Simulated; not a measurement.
## ThTi2O6 (C2/m) (108 atoms): geometry optimisation

Wanted: the relaxed structure of ThTi2O6 (C2/m) (108 atoms) and its electronic structure.

Method: Kohn-Sham DFT, PBE, norm-conserving pseudopotentials, plane waves.

## 1. The starting structure

The cell holds 108 atoms: 12 Th, 24 Ti and 72 O. Cell: a = 9.822 Å, b = 11.472 Å, c = 14.072 Å, α = 90.0°, β = 118.8°, γ = 90.0°. It derives from ThTi2O6 (C2/m), repeated 1×3×2. ThTi2O6, space group C2/m, structure from the Crystallography Open Database, 1 x 3 x 2 conventional cells; every coordinate displaced by a Gaussian of 0.02 Å.

What the set-up can't give: Sampling is at Γ alone, for a cell whose shortest periodic width is 9 Å. No spin–orbit coupling is included, so levels derived from the heavy atoms are approximate.

## 2. Single point at the start

The forces at the start show how far the geometry lies from a minimum of this functional.

Input file input.yaml:

```yaml
crystal:
  lattice:
    - [9.822, 0.0, 0.0]
    - [0.0, 11.472, 0.0]
    - [-6.78784, 0.0, 12.32665]
  atoms:
    - { symbol: Th, position: [0.99931, 0.00071, 0.99998] }
    - { symbol: Th, position: [0.49982, 0.16691, 0.00113] }
    - { symbol: Ti, position: [0.81807, 0.00028, 0.19456] }
    - { symbol: Ti, position: [0.17416, 0.00052, 0.30264] }
    - { symbol: Ti, position: [0.3213, 0.166, 0.19379] }
    - { symbol: Ti, position: [0.67748, 0.16674, 0.30226] }
    - { symbol: O, position: [0.79685, 0.16608, 0.20401] }
    - { symbol: O, position: [0.2023, 0.16512, 0.29505] }
    - { symbol: O, position: [0.30454, 0.00145, 0.20637] }
    - { symbol: O, position: [0.7007, 0.00052, 0.29388] }
    - { symbol: O, position: [0.97324, 0.99662, 0.15606] }
    - { symbol: O, position: [0.02387, 0.00066, 0.34052] }
    - { symbol: O, position: [0.47672, 0.16632, 0.15706] }
    - { symbol: O, position: [0.5249, 0.16698, 0.34124] }
    - { symbol: O, position: [0.66227, 0.00044, 0.05921] }
    - { symbol: O, position: [0.34002, 0.99916, 0.44093] }
    - { symbol: O, position: [0.16368, 0.16633, 0.05727] }
    - { symbol: O, position: [0.83582, 0.16404, 0.43975] }
    - { symbol: Th, position: [0.00021, 0.99754, 0.5006] }
    - { symbol: Th, position: [0.50299, 0.16807, 0.49747] }
    - { symbol: Ti, position: [0.81399, 0.00041, 0.69369] }
    - { symbol: Ti, position: [0.17976, 0.00121, 0.80346] }
    - { symbol: Ti, position: [0.3197, 0.16728, 0.69746] }
    - { symbol: Ti, position: [0.67717, 0.1673, 0.80348] }
    - { symbol: O, position: [0.79393, 0.1666, 0.70429] }
    - { symbol: O, position: [0.19943, 0.1668, 0.79105] }
    - { symbol: O, position: [0.29501, 0.99667, 0.7039] }
    - { symbol: O, position: [0.70252, 0.9991, 0.79248] }
    - { symbol: O, position: [0.97343, 0.99979, 0.65845] }
    - { symbol: O, position: [0.02354, 0.99851, 0.84112] }
    - { symbol: O, position: [0.47258, 0.16701, 0.65766] }
    - { symbol: O, position: [0.52356, 0.16796, 0.84252] }
    - { symbol: O, position: [0.65599, 0.99842, 0.5557] }
    - { symbol: O, position: [0.34162, 0.99853, 0.94279] }
    - { symbol: O, position: [0.16403, 0.16694, 0.55941] }
    - { symbol: O, position: [0.8413, 0.16874, 0.94232] }
    - { symbol: Th, position: [0.00017, 0.3328, 0.99999] }
    - { symbol: Th, position: [0.49965, 0.50205, 0.00169] }
    - { symbol: Ti, position: [0.82354, 0.33201, 0.1972] }
    - { symbol: Ti, position: [0.17906, 0.33272, 0.30373] }
    - { symbol: Ti, position: [0.32363, 0.49886, 0.19611] }
    - { symbol: Ti, position: [0.67862, 0.49774, 0.30482] }
    - { symbol: O, position: [0.79455, 0.50111, 0.20692] }
    - { symbol: O, position: [0.19947, 0.49918, 0.2942] }
    - { symbol: O, position: [0.2993, 0.33337, 0.2075] }
    - { symbol: O, position: [0.70201, 0.33174, 0.29315] }
    - { symbol: O, position: [0.97397, 0.33531, 0.15639] }
    - { symbol: O, position: [0.03024, 0.33842, 0.34456] }
    - { symbol: O, position: [0.4777, 0.49752, 0.15873] }
    - { symbol: O, position: [0.52441, 0.50154, 0.34329] }
    - { symbol: O, position: [0.66203, 0.33009, 0.05721] }
    - { symbol: O, position: [0.34385, 0.3354, 0.44303] }
    - { symbol: O, position: [0.15882, 0.50057, 0.05734] }
    - { symbol: O, position: [0.83853, 0.49995, 0.44072] }
    - { symbol: Th, position: [0.99551, 0.32916, 0.4976] }
    - { symbol: Th, position: [0.50066, 0.50134, 0.50162] }
    - { symbol: Ti, position: [0.82134, 0.3289, 0.69822] }
    - { symbol: Ti, position: [0.17831, 0.33464, 0.80246] }
    - { symbol: Ti, position: [0.32083, 0.50081, 0.69677] }
    - { symbol: Ti, position: [0.67807, 0.49958, 0.79858] }
    - { symbol: O, position: [0.79629, 0.50245, 0.70397] }
    - { symbol: O, position: [0.20159, 0.50013, 0.79714] }
    - { symbol: O, position: [0.29531, 0.3337, 0.70573] }
    - { symbol: O, position: [0.70366, 0.33658, 0.7957] }
    - { symbol: O, position: [0.97276, 0.33463, 0.65673] }
    - { symbol: O, position: [0.02637, 0.33452, 0.84429] }
    - { symbol: O, position: [0.47617, 0.49854, 0.65692] }
    - { symbol: O, position: [0.52678, 0.50028, 0.84117] }
    - { symbol: O, position: [0.66256, 0.33619, 0.56046] }
    - { symbol: O, position: [0.33738, 0.33372, 0.94235] }
    - { symbol: O, position: [0.16086, 0.50114, 0.55864] }
    - { symbol: O, position: [0.83968, 0.50206, 0.94316] }
    - { symbol: Th, position: [0.00188, 0.66538, 0.00223] }
    - { symbol: Th, position: [0.50091, 0.8313, 0.00174] }
    - { symbol: Ti, position: [0.82369, 0.66594, 0.19966] }
    - { symbol: Ti, position: [0.17996, 0.66372, 0.30302] }
    - { symbol: Ti, position: [0.32446, 0.83166, 0.19722] }
    - { symbol: Ti, position: [0.67738, 0.83328, 0.30201] }
    [... 24 atom lines left out ...]
    - { symbol: O, position: [0.4719, 0.82995, 0.65523] }
    - { symbol: O, position: [0.52691, 0.83086, 0.84185] }
    - { symbol: O, position: [0.658, 0.66862, 0.55898] }
    - { symbol: O, position: [0.3374, 0.66475, 0.94067] }
    - { symbol: O, position: [0.16066, 0.83219, 0.55641] }
    - { symbol: O, position: [0.83527, 0.83112, 0.94072] }
kpoints:
  mp_grid: { grid: [1, 1, 1] }
hamiltonian:
  xc: pbe
  pseudopotentials: { kind: nc, accuracy: standard }
scf:
  occupations: { method: fermi_dirac, width: 0.025 }
output:
  forces: true
```

Run with:

```sh
$ dft run input.yaml --threads 4 --pin off --max-ram 15872MiB --backend cpu --events-out ev --progress --plain --runs-dir out
```

Numbers of over 12 decimals in the logs are rounded to 6 here.

The log of the run:

```text
Engine: dft, x86_64-unknown-linux-gnu
Pseudopotentials: kind: nc
Pseudopotential: Th, nc, valence charge 22, recommended cutoff 950 eV (normal), Th.nc.paw
Pseudopotential: Ti, nc, valence charge 12, recommended cutoff 1142.878222 eV (normal), Ti.nc.paw (PseudoDojo's, or run here from an input of PseudoDojo's; its table is named by hamiltonian.pseudopotentials.accuracy)
Pseudopotential: O, nc, valence charge 6, recommended cutoff 1142.878222 eV (normal), O.nc.paw (PseudoDojo's, or run here from an input of PseudoDojo's; its table is named by hamiltonian.pseudopotentials.accuracy)
Functional definition: PBE
  parameter kappa = 0.804
  parameter beta = 0.066725
  exchange = pbe_x(kappa = kappa, mu = beta*pi^2/3)
  correlation = pbe_c(beta = beta)
Crystal: 108 atoms, lattice volume = 1388.942 Å³
Basis set: ecut = 1142.878222 eV, 121763 PW (Γ), exchange–correlation on 240×256×320 points (8 copies of the dense FFT grid, shifted against one another)
Bands: 600, of which v1, the nominal top of the filled ones, is band 492 counted from 1 (491 counted from 0)
Symmetry: 1 space group operations
Space group: P1 (ITA 1), of the structure as read, at distance tolerance 1.1e-4 Å
k-points: 1
Non-local potential: Th, projectors of the file, l = 0: 2, l = 1: 2, l = 2: 2, l = 3: 2
Non-local potential: Ti, projectors of the file, l = 0: 2, l = 1: 2, l = 2: 2
Non-local potential: O, projectors of the file, l = 0: 2, l = 1: 2, l = 2: 1
Initial density: superposition of atomic densities (chi_scale 0.1, normalization cell, long waves kept (reshape's long-wave potential 0.12 eV rms))
Initial wavefunctions: pseudopotential atomic-orbital guess
Functional: x = pbe(κ = 0.804, μ = 0.219515), c = pbe(β = 0.066725)
SCF iter   1: F=—  HF=-128058.060215 eV  |F-HF|=—  |Δ(HF+E_count)|=         —  Δρ=9.96e-2  dr2=2.75e2  ethr=3.10e-3  ⟨swp⟩=6.0  Hψ=2349  notcnv=0  defer=10
preconditioner: auto → Resta (q_TF=auto, 2.576 Å⁻¹)  ε∞=8.4  [insulator: Δε(μ)=1.031 eV  Ē_g=9.353 eV  σ=0.025 eV  W_gap=1.00  n_scr=400 (ndim 8)  ℏωp=25.4 eV  f_vac=0.001  D(μ)=0.00/eV (n_scr^D=0)  ε∞_Penn≈8.4]
SCF iter   2: F=—  HF=-128013.824288 eV  |F-HF|=—  |Δ(HF+E_count)|=    4.42e1  Δρ=4.00e-2  dr2=2.65e1  ethr=3.10e-3  ⟨swp⟩=7.0  Hψ=1367  notcnv=0  defer=67
SCF iter   3: F=—  HF=-128008.672563 eV  |F-HF|=—  |Δ(HF+E_count)|=    5.15e0  Δρ=2.33e-2  dr2=8.51e0  ethr=2.69e-3  ⟨swp⟩=8.0  Hψ=884  notcnv=0  defer=66
automatic band count: iteration 3 solves 599 bands in place of 600: the levels show a gap, and the empty bands left out lie too high to hold charge; the band table lists the bands solved (type scf.n_extra_bands for more)
SCF iter   4: F=—  HF=-128007.419358 eV  |F-HF|=—  |Δ(HF+E_count)|=    1.25e0  Δρ=9.84e-3  dr2=2.26e0  ethr=8.65e-4  ⟨swp⟩=3.0  Hψ=966  notcnv=0  defer=69
automatic band count: iteration 4 solves 570 bands in place of 599: the levels show a gap, and the empty bands left out lie too high to hold charge; the band table lists the bands solved (type scf.n_extra_bands for more)
SCF iter   5: F=—  HF=-128007.267787 eV  |F-HF|=—  |Δ(HF+E_count)|=   1.52e-1  Δρ=3.86e-3  dr2=2.51e-1  ethr=2.30e-4  ⟨swp⟩=5.0  Hψ=848  notcnv=0  defer=69
SCF iter   6: F=—  HF=-128007.397565 eV  |F-HF|=—  |Δ(HF+E_count)|=   1.30e-1  Δρ=2.66e-3  dr2=8.80e-2  ethr=2.56e-5  ⟨swp⟩=5.0  Hψ=819  notcnv=0  defer=69
SCF iter   7: F=—  HF=-128007.415735 eV  |F-HF|=—  |Δ(HF+E_count)|=   1.82e-2  Δρ=8.44e-4  dr2=1.15e-2  ethr=8.95e-6  ⟨swp⟩=2.0  Hψ=991  notcnv=0  defer=69
SCF iter   8: F=—  HF=-128007.423743 eV  |F-HF|=—  |Δ(HF+E_count)|=   8.01e-3  Δρ=2.38e-4  dr2=8.37e-4  ethr=1.17e-6  ⟨swp⟩=2.0  Hψ=993  notcnv=0  defer=69
SCF iter   9: F=—  HF=-128007.424403 eV  |F-HF|=—  |Δ(HF+E_count)|=   6.60e-4  Δρ=1.75e-4  dr2=3.93e-4  ethr=8.50e-8  ⟨swp⟩=3.0  Hψ=934  notcnv=0  defer=69
SCF iter  10: F=—  HF=-128007.424398 eV  |F-HF|=—  |Δ(HF+E_count)|=   5.01e-6  Δρ=5.06e-5  dr2=2.91e-5  ethr=3.99e-8  ⟨swp⟩=2.0  Hψ=933  notcnv=0  defer=69
SCF iter  11: F=—  HF=-128007.433652 eV  |F-HF|=—  |Δ(HF+E_count)|=   9.25e-3  Δρ=1.91e-5  dr2=4.58e-6  ethr=2.96e-9  ⟨swp⟩=3.0  Hψ=879  notcnv=0  defer=69
SCF iter  12: F=—  HF=-128007.433654 eV  |F-HF|=—  |Δ(HF+E_count)|=   1.80e-6  Δρ=1.09e-5  dr2=1.54e-6  ethr=4.65e-10  ⟨swp⟩=3.0  Hψ=967  notcnv=0  defer=69
SCF iter  13: F=—  HF=-128007.433654 eV  |F-HF|=—  |Δ(HF+E_count)|=   3.76e-7  Δρ=3.13e-6  dr2=1.61e-7  ethr=1.56e-10  ⟨swp⟩=2.0  Hψ=821  notcnv=0  defer=69
SCF iter  14: F=-128007.433655 eV  HF=-128007.433655 eV  |F-HF|=9.78e-9  |Δ(HF+E_count)|=   1.23e-7  Δρ=1.21e-6  dr2=2.30e-8  ethr=1.02e-11  ⟨swp⟩=7.0  Hψ=2512  notcnv=0
SCF 1 converged in 14 iterations: F = -128007.433655 eV  dr2 = 2.30e-8
SCF converged after 14 iterations
Free energy (F): -128007.433655 eV
Harris-Foulkes:  -128007.433655 eV  (|F-HF|=9.78e-9)
Internal energy: -128007.433655 eV  (E = F + TS)
E sigma→0 (E₀):  -128007.433655 eV
Fermi energy:    11.037179 eV
--- Per-component energies (eV) ---
  E_band       = -12981.810484
  E_kinetic    = 56818.692265
  E_local      = -103612.740467  (includes V_loc(G=0)·N_el)
  E_nonlocal   = -9039.955480
  E_hartree    = 32280.592621
  E_xc         = -19815.443262
  E_vxc        = -21708.993907  (∫ρ·V_xc dr)
  E_ewald      = -84638.579331
  E_smearing   = -0.000000  (= −TS)
  E_closure    = 0.000000  (closes the sum)
  Σ components = -128007.433655   (vs F -128007.433655, Δ=0.00e0)
--- Forces (eV/Å), atoms counted from 1 ---
  atom   1  Th     0.17614272    -0.50713372    -0.27863598
  atom   2  Th     0.02763017     0.21425532    -0.23657170
  atom   3  Ti     1.36421242    -0.17881232     1.51445972
  atom   4  Ti     0.03682518    -0.53533718    -0.57100346
  atom   5  Ti     0.67793028    -0.23736642     1.49914802
  atom   6  Ti    -0.94845437    -0.10655769    -1.22212862
  atom   7  O     -1.16469795     0.21629764     0.39539861
  atom   8  O      1.22631720     0.53917888    -0.30003947
  atom   9  O     -1.37707712    -0.28665397     0.02701870
  atom  10  O      1.23921921    -0.50834472    -0.25577706
  atom  11  O      1.01334265     0.19302211    -1.24168868
  atom  12  O     -1.66851065     0.07934391     1.60342687
  atom  13  O      1.03398607     0.05310927    -1.17720630
  atom  14  O     -1.01182845     0.09203818     1.27494067
[...]
atom 107  O     -1.08565208     0.08332995    -1.07478624
  atom 108  O      1.28185387     0.35087202     1.63527175
  max |Σ_I F_I| component: 1.76e-5 eV/Å
```

Run time: 98 s. Hardware: 4 threads of Intel Xeon Platinum 8259CL at 2.50GHz (Skylake/Cascade Lake), shared host; peak memory 7.7 GiB; 6.1 min of CPU time.

The run gave:

```yaml
free_energy: -128007.4337 eV
free_energy_per_atom: -1185.2540 eV/atom
scf_cycles: 14
r_m_s_force_component: 0.8447 eV/Å
longest_force: 2.561 eV/Å
fermi_energy: 11.04 eV
```

The r.m.s. force component of 0.84 eV/Å sets the starting point.

Neighbours are counted within 2.64 Å (O-Ti), 3.18 Å (O-Th).

Length of the force by element and coordination:

```tsv
element	coordination	atoms	mean length of the force (eV/Å)	spread	least	most
O	all	72	1.51	0.359	0.634	2.38
O	3	48	1.58	0.399	0.634	2.38
O	4	24	1.37	0.190	0.994	1.94
Th	all	12	0.722	0.305	0.136	1.27
Ti	all	24	1.38	0.424	0.685	2.56
```

## 3. Relaxation

The atoms are relaxed in the fixed cell, aiming at the force tolerance of the input.

Changes to input.yaml since step 2:

```diff
@@ -16 +16,4 @@
   forces: true
+relax:
+  f_tol: 0.03
+  max_steps: 60
```

The log of the run:

```text
[...]
Crystal: 108 atoms, lattice volume = 1388.942 Å³
Basis set: ecut = 1142.878222 eV, 121763 PW (Γ), exchange–correlation on 240×256×320 points (8 copies of the dense FFT grid, shifted against one another)
Bands: 600, of which v1, the nominal top of the filled ones, is band 492 counted from 1 (491 counted from 0)
Symmetry: 1 space group operations
[...]
k-points: 1
[...]
SCF iter   1: F=—  HF=-128058.060221 eV  |F-HF|=—  |Δ(HF+E_count)|=         —  Δρ=9.96e-2  dr2=2.75e2  ethr=3.10e-3  ⟨swp⟩=6.0  Hψ=2349  notcnv=0  defer=10
[...]
SCF iter  11: F=-128007.433652 eV  HF=-128007.433653 eV  |F-HF|=9.44e-7  |Δ(HF+E_count)|=   9.42e-6  Δρ=2.02e-5  dr2=5.23e-6  ethr=2.29e-9  ⟨swp⟩=7.0  Hψ=2503  notcnv=0
SCF 1 converged in 11 iterations: F = -128007.433652 eV  dr2 = 5.23e-6
relax step   1: F+E_penalty+E_count = -128007.43365177 eV  Δ(F+E_penalty+E_count) = +0.000e0 eV  max|allowed force component| = 1.938e0 eV/Å  Δτ_max = 0.0000 Å  (11 SCF iters, dr2 threshold 2.25e-5 eV, accepted)
[...]
relax step   2: F+E_penalty+E_count = -128010.89225503 eV  Δ(F+E_penalty+E_count) = -3.459e0 eV  max|allowed force component| = 2.122e0 eV/Å  Δτ_max = 0.1662 Å  (8 SCF iters, dr2 threshold 1.00e-4 eV, accepted)
[...]
relax step   3: F+E_penalty+E_count = -128012.20449534 eV  Δ(F+E_penalty+E_count) = -1.312e0 eV  max|allowed force component| = 3.780e-1 eV/Å  Δτ_max = 0.2000 Å  (7 SCF iters, dr2 threshold 1.00e-4 eV, accepted)
[...]
relax step   4: F+E_penalty+E_count = -128012.37142398 eV  Δ(F+E_penalty+E_count) = -1.669e-1 eV  max|allowed force component| = 3.264e-2 eV/Å  Δτ_max = 0.1007 Å  (8 SCF iters, dr2 threshold 8.93e-6 eV, accepted)
[...]
relax step   5: F+E_penalty+E_count = -128012.37333175 eV  Δ(F+E_penalty+E_count) = -1.908e-3 eV  max|allowed force component| = 4.416e-3 eV/Å  Δτ_max = 0.0134 Å  (8 SCF iters, accepted)
SCF converged after 8 iterations
Free energy (F): -128012.373332 eV
[...]
Internal energy: -128012.373332 eV  (E = F + TS)
E sigma→0 (E₀):  -128012.373332 eV
Fermi energy:    10.851504 eV
[...]
--- Forces (eV/Å), atoms counted from 1 ---
  atom   1  Th     0.00039133     0.00149080    -0.00031901
  atom   2  Th    -0.00091168     0.00127126    -0.00013319
  atom   3  Ti    -0.00013735     0.00029033    -0.00156981
  atom   4  Ti    -0.00125108     0.00132132     0.00343404
  atom   5  Ti     0.00242158    -0.00028708    -0.00173448
  atom   6  Ti    -0.00117636     0.00071801     0.00261282
  atom   7  O     -0.00051152    -0.00067238    -0.00056256
  atom   8  O     -0.00084607    -0.00083552    -0.00029000
  atom   9  O     -0.00023332     0.00031759    -0.00010932
  atom  10  O      0.00045037     0.00099348     0.00135299
  atom  11  O     -0.00010033    -0.00035636    -0.00088431
  atom  12  O      0.00048001     0.00031223    -0.00207663
  atom  13  O     -0.00247944    -0.00062725     0.00103910
  atom  14  O      0.00084613     0.00014320    -0.00230781
[...]
atom 107  O     -0.00077807     0.00064051     0.00214176
  atom 108  O     -0.00017611    -0.00064702    -0.00074168
  max |Σ_I F_I| component: 1.47e-5 eV/Å
--- Relaxed structure (5 steps of the walk, 5 accepted, 0 SCFs on fresh bases) ---
  F+E_penalty+E_count = -128012.37333175 eV   max|allowed force component| = 4.416e-3 eV/Å
  atoms:
    - { symbol: Th, position: [0.999904, -0.000264732, 0.999862] }
    - { symbol: Th, position: [0.499915, 0.166399, -0.000150233] }
    - { symbol: Ti, position: [0.822596, -0.000280967, 0.195895] }
    - { symbol: Ti, position: [0.176976, -0.000287507, 0.303719] }
[...]
- { symbol: O, position: [0.844308, 0.833083, 0.946045] }
```

Elapsed: 5.5 min, on 4 threads; peak memory 7.7 GiB; 21 min of CPU time.

The steps of the relaxation:

```tsv
step	energy less that of the first step (eV)	largest force component (eV/Å)
1	0.0000	1.9385
2	-3.4586	2.1225
3	-4.7708	0.3780
4	-4.9378	0.0326
5	-4.9397	0.0044
```

The atoms that moved most (Å):

```tsv
atom	dx	dy	dz	length
O9	-0.217	-0.020	-0.060	0.226
O97	-0.192	-0.002	-0.043	0.197
O100	0.191	0.013	0.043	0.196
O80	0.176	-0.005	0.065	0.187
O44	0.181	0.006	0.048	0.187
O81	-0.168	0.043	-0.068	0.186
O79	-0.169	-0.006	-0.070	0.183
O26	0.160	-0.005	0.086	0.182
```

The relaxation changed the energy by -45.7 meV/atom, and atoms moved by 0.092 Å r.m.s., 0.23 Å at most.

## 4. Distances and neighbours after relaxation

Bonds before and after, by the cutoffs listed below:

```tsv
pair	bonds before	bonds after	mean before (Å)	mean after (Å)	spread before (Å)	spread after (Å)
O-Ti	144	144	1.966	1.975	0.131	0.092
O-Th	96	96	2.507	2.455	0.266	0.223
```

Density 6.08 g/cm³, 12.86 Å³ an atom.

Pair distribution functions g(r), in bins of 0.2 Å:

```tsv
r (Å)	total	O-O	O-Ti	O-Th	Ti-Ti	Ti-Th	Th-Th
1.80	1.29	0.00	4.37	0.00	0.00	0.00	0.00
2.00	1.70	0.00	5.72	0.00	0.00	0.00	0.00
2.20	0.51	0.00	1.70	0.00	0.00	0.00	0.00
2.40	1.45	0.42	0.00	8.50	0.00	0.00	0.00
2.60	1.14	2.57	0.00	0.00	0.00	0.00	0.00
2.80	0.89	1.35	0.00	1.93	0.00	0.00	0.00
3.00	1.13	2.28	0.00	0.00	2.44	0.00	0.00
3.20	0.89	1.50	0.00	0.00	4.57	0.00	0.00
3.40	0.59	1.33	0.00	0.00	0.00	0.00	0.00
3.60	0.69	0.00	1.14	0.00	0.00	7.20	0.00
3.80	1.09	1.22	0.00	1.05	3.15	3.23	6.30
4.00	1.45	0.99	2.92	0.00	0.00	2.99	0.00
4.20	0.77	0.00	1.69	1.80	0.00	0.00	0.00
4.40	1.29	0.77	2.43	1.53	0.00	0.00	0.00
4.60	0.92	1.32	0.36	1.50	0.00	0.00	0.00
4.80	1.49	0.67	1.99	3.41	1.94	0.00	0.00
5.00	0.55	0.81	0.62	0.00	0.00	0.00	0.00
5.20	1.23	2.03	0.29	0.00	3.31	0.00	6.60
5.40	1.63	1.90	0.27	2.11	1.62	6.27	0.00
5.60	0.18	0.24	0.00	0.51	0.00	0.00	0.00
5.80	0.81	0.46	1.58	0.89	0.00	0.00	0.00
6.00	1.04	1.43	0.64	1.25	0.62	0.00	0.00
6.20	0.98	0.86	1.01	0.80	1.17	2.38	0.00
6.40	0.86	0.95	1.12	0.00	0.00	2.19	0.00
6.60	1.14	1.28	1.40	0.00	2.10	0.00	4.20
6.80	0.94	0.77	0.66	2.01	0.00	2.04	0.00
7.00	1.20	0.95	1.79	1.24	0.94	0.00	1.86
7.20	0.97	0.20	1.73	1.79	1.34	0.90	0.00
```

Bonds by pair of elements; cutoffs follow the first minimum of g(r), held within bounds set by covalent radii, and pairs that aren't listed don't count as bonded:

```tsv
pair A-B	cutoff (Å)	bonds	mean length (Å)	spread (Å)	shortest (Å)	B about A	A about B
O-Ti	2.64	144	1.98	0.092	1.85	2	6
O-Th	3.18	96	2.46	0.223	2.31	1.33	8
```

How many atoms have how many bonded neighbours:

```tsv
element	mean	3	4	6	8
O	3.33	48	24	0	0
Th	8	0	0	0	12
Ti	6	0	0	24	0
```

Bond angles, per cent of each kind in bins of 5°:

```tsv
angle (°)	O-Ti-O	O-Th-O	Th-O-Ti	Ti-O-Ti	Th-O-Th
60–65	0.0	21.4	0.0	0.0	0.0
65–70	0.0	7.1	0.0	0.0	0.0
70–75	0.0	0.0	0.0	0.0	0.0
75–80	20.0	0.0	0.0	0.0	0.0
80–85	6.7	0.0	0.0	0.0	0.0
85–90	13.3	14.3	0.0	0.0	0.0
90–95	13.3	14.3	28.6	0.0	0.0
95–100	6.7	0.0	14.3	0.0	0.0
100–105	13.3	0.0	0.0	75.0	0.0
105–110	6.7	3.6	0.0	0.0	25.0
110–115	0.0	3.6	0.0	0.0	75.0
115–120	0.0	21.4	42.9	0.0	0.0
120–125	0.0	0.0	0.0	0.0	0.0
125–130	0.0	0.0	0.0	0.0	0.0
130–135	0.0	0.0	0.0	0.0	0.0
135–140	0.0	0.0	14.3	0.0	0.0
140–145	0.0	0.0	0.0	0.0	0.0
145–150	0.0	0.0	0.0	0.0	0.0
150–155	6.7	0.0	0.0	25.0	0.0
155–160	6.7	0.0	0.0	0.0	0.0
160–165	0.0	0.0	0.0	0.0	0.0
165–170	0.0	0.0	0.0	0.0	0.0
170–175	6.7	0.0	0.0	0.0	0.0
175–180	0.0	14.3	0.0	0.0	0.0
```

Bond angles (no mean is given where the spread exceeds 20°):

```tsv
angle	count	mean (°)	spread (°)
O-Ti-O	360	-	-
O-Th-O	336	-	-
Th-O-Ti	168	111	15.2
Ti-O-Ti	96	-	-
Th-O-Th	24	110	0
```

Bond length by coordination (bonds to H left out):

```tsv
element	coordination	atoms	mean bond length (Å)
O	3	48	2.13
O	4	24	2.22
```

First main peaks of g(r), for some of the pairs, lie near 1.97 Å (O-Ti), 2.33 Å (O-Th), 3.14 Å (Ti-Ti), 3.58 Å (Ti-Th) and 3.82 Å (Th-Th). With the cutoffs above, 67 % of O atoms have 3, all Th atoms have 8 and all Ti atoms have 6 bonded neighbours.

(Part 1 of 2 ends here.)

[Logs are printed without paths, hosts, clocks, repeated set-up lines and the standing remarks that a program may print on its own settings, such as how far it seeks lower states.]

[Hosts, paths, dates, database ids (printed as entryN), source tags and the programs' standing remarks are cut or masked in the printed files.]
